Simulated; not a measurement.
# Cs2AgBiBr6 (Fm-3m): the dielectric response by several routes, part 2 of 2

Aim: the electronic dielectric constant of Cs2AgBiBr6 (Fm-3m) by perturbation theory, a sum over states and the RPA step of G0W0.

Linear response on PBE, plane waves, PAW. Known limits of the many-body steps: not at the basis limit; d shell near the gap, gap tends to lie low; no spin-orbit coupling; coarse k mesh.

So far. Step 2 (Response to a homogeneous field): One over ε∞ averages 0.20, somewhat under the quarter of exact exchange in PBE0. Step 3 (Independent-particle spectrum): The sum gives ε∞ = 5.56 without local fields.

In doubt: one-shot GW on d or f shells is unsure (step 4), so the values of those runs are not to be relied on.

### Step 3. Independent-particle spectrum (continued)

Level of this step: independent-particle optics on PBE, plane waves, PAW.

Independent particles, no local fields, Gaussian width 0.2 eV. The ε₁, xx=yy=zz by photon energy:

```
photon energy (eV)  ε₁, xx=yy=zz
                 0          5.55
                 1          5.87
                 2          7.87
                 3          7.85
                 4         0.526
                 5          1.79
                 6          3.22
                 7          3.41
                 8          1.10
                 9          1.66
                10          1.46
                11         0.292
                12         0.992
                13          1.20
                14        -0.454
                15        -0.793
                16        -0.190
                17        -0.241
                18       -0.0855
                19         0.135
                20         0.162
                21         0.270
                22         0.387
                23         0.353
                24         0.423
                25         0.561
```

### Step 4. RPA screening from the G0W0 run

G0W0 replaces the xc potential by the self-energy, built once from these orbitals. Only a window of levels is corrected, while the sums run over the empty bands that the input names.

This step: G0W0 on PBE, plane waves, PAW.

File input.yaml:

```yaml
crystal:
  lattice:
    - [0.0, 5.6161, 5.6161]
    - [5.6161, 0.0, 5.6161]
    - [5.6161, 5.6161, 0.0]
  atoms:
    - { symbol: Cs, position: [0.25, 0.25, 0.25] }
    - { symbol: Cs, position: [0.75, 0.75, 0.75] }
    - { symbol: Ag, position: [0.5, 0.5, 0.5] }
    - { symbol: Bi, position: [0.0, 0.0, 0.0] }
    - { symbol: Br, position: [0.25055, 0.74945, 0.25055] }
    - { symbol: Br, position: [0.25055, 0.74945, 0.74945] }
    - { symbol: Br, position: [0.74945, 0.25055, 0.74945] }
    - { symbol: Br, position: [0.74945, 0.25055, 0.25055] }
    - { symbol: Br, position: [0.25055, 0.25055, 0.74945] }
    - { symbol: Br, position: [0.74945, 0.74945, 0.25055] }
kpoints:
  mp_grid: { grid: [2, 2, 2] }
hamiltonian:
  xc: pbe
scf:
  occupations: { method: fixed }
gw:
  n_empty_bands: 1057
  ecut_chi: 120.0
  qp_bands: [v3, c3]
  qp_kpoints: band_edges
  screening: { model: contour_deformation }
```

The run is started by

```bash
dft run input.yaml --threads 3 --pin off --max-ram 92160MiB --backend cuda --events-out ev --progress --plain --runs-dir out --devices 1 --max-vram 13GiB  # rebuilt from the run's record
```

Numbers of over 12 decimals in the logs are rounded to 6 here.

Log:

```text
GPUs: using 1 of 1 available (devices: 1).
[...]
GPU FFT provider: cuFFT
GPU libraries: cuBLAS 13.8.2, cuFFT 12.4.0, cuSOLVER 12.3.4
Crystal: 10 atoms, lattice volume = 354.270 Å³
Basis set: ecut = 420 eV, 6879 PW (Γ)
Bands: 57, of which v1, the nominal top of the filled ones, is band 47 counted from 1 (46 counted from 0)
Symmetry: 48 space group operations
[...]
k-points: 3 of 8
[...]
1    46      3.1829   -23.2056     3.1310   -19.1260  0.7392     2.2056     2.2343  root
[...]
2    47      4.4673   -24.3395     2.2863   -21.3670  0.7549     3.7712     3.7810  root
     2    48      7.2559   -10.3862    -3.6214   -14.3640  0.7676     7.6151     7.6122  root
     2    49      7.2559   -10.3862    -3.6214   -14.3640  0.7676     7.6151     7.6122  root
     2    50      7.6269   -10.8628    -3.7294   -14.9798  0.7589     8.0185     8.0144  root
[key lines of the parts left out:]
SCF converged after 6 iterations
Free energy (F): -48038.831664 eV
Fermi energy:    4.467299 eV
```

Elapsed: 13 s, on 1 × NVIDIA H100 80GB HBM3 (shared by 6 runs) with 3 threads of AMD EPYC 7R13 (Zen 3), shared host; peak memory 2.3 GiB.

Numbers from this step:

```yaml
bands_summed: 1104
rpa_eps_infinity_on_this_mesh_eigenvalues: 5.805, 5.805, 5.805
plane_waves_in_the_screening_matrix: 1067
g0w0_gap_on_the_mesh: 2.225 eV
k_of_the_valence_top: 0, -0.5, -0.5
k_of_the_conduction_bottom: 0, 0, -0.5
starting_gap_on_the_mesh: 1.234 eV
least_direct_g0w0_gap_on_the_computed_points: 3.748 eV
```

The gap on the mesh goes from 1.23 eV to 2.22 eV, a correction of +0.99 eV. Between the two edge states, bare exchange in place of the xc potential would open the gap by 6.82 eV, and correlation takes back 5.83 eV.

Mean over the mesh in bins of 0.25 1/Å. Static inverse dielectric function, diagonal against length of q+G:

```
length of q+G (Å⁻¹)  static inverse dielectric function, diagonal
               0.52                                         0.337
               0.79                                         0.404
               0.97                                         0.463
               1.28                                         0.537
               1.49                                         0.598
               1.74                                         0.649
               2.03                                         0.715
               2.25                                         0.755
               2.51                                         0.796
               2.78                                         0.829
               2.99                                         0.851
               3.25                                         0.875
               3.49                                         0.894
               3.72                                         0.909
               4.00                                         0.926
               4.26                                          0.94
               4.49                                         0.951
               4.75                                         0.960
               4.99                                         0.968
               5.24                                         0.975
               5.49                                         0.980
```

### Step 5. The values together

Times are wall times on 1 × NVIDIA H100 80GB HBM3 (shared by 6 runs) with 3 threads of AMD EPYC 7R13 (Zen 3), shared host, good to a factor of about two.

```
                                          method                           mesh  ε∞, low  middle  high  mean  time
perturbation theory (local fields and xc kernel)  4×4×4 (response on 64 points)     5.03    5.03  5.03  5.03  45 s
               sum over states (no local fields)                          4×4×4     5.56    5.56  5.56  5.56  38 s
           RPA with local fields, on the GW mesh                          2×2×2     5.81    5.81  5.81  5.81  13 s
```

### Step 6. What came out

| Quantity | Value |
| --- | --- |
| perturbation theory (local fields and xc kernel) | 5.03, 5.03, 5.03 |
| sum over states (no local fields) | 5.56, 5.56, 5.56 |
| RPA with local fields, on the GW mesh | 5.81, 5.81, 5.81 |

Mean Born effective charge: Cs1 1.35, Ag3 1.88, Bi4 4.77, Br5 -1.56 e. The most distinct maxima of the ε₂, xx=yy=zz lie at 3.3, 7.5, 10.1 and 13.4 eV, the highest at 3.3 eV. The most distinct maxima of the loss function, xx=yy=zz lie at 18.9, 20.0 and 22.5 eV, the highest at 18.9 eV. The sum without local fields gives 5.56 in the mean against 5.03 by perturbation theory; local fields lower ε∞ and the xc kernel gives part of it back, though the sum also carries the error of its own mesh. The RPA values on the 2×2×2 mesh average 1.15 times those of perturbation theory (means 5.81 and 5.03). Without the xc kernel RPA should lie a little lower; it lies higher here. Perturbation theory sums its response on a denser mesh of its own, so the coarser sum of the GW run is the likely cause. Ions are clamped, so the lattice part of the static constant is not in these numbers.

[Paths, hosts, dates, memory and timing lines, banners, echoed tables and standing remarks are left out of the program output.]

[Logs are printed without paths, hosts, clocks, repeated set-up lines and the standing remarks that a program may print on its own settings, such as how far it seeks lower states.]

[Runs of the session that timed out or met a known fault of the program may be left out.]

[Cells called generated may have been cut or substituted from an entry of the Crystallography Open Database or the Materials Project.]

[Hosts, paths, dates, database ids (printed as entryN), source tags and the programs' standing remarks are cut or masked in the printed files.]
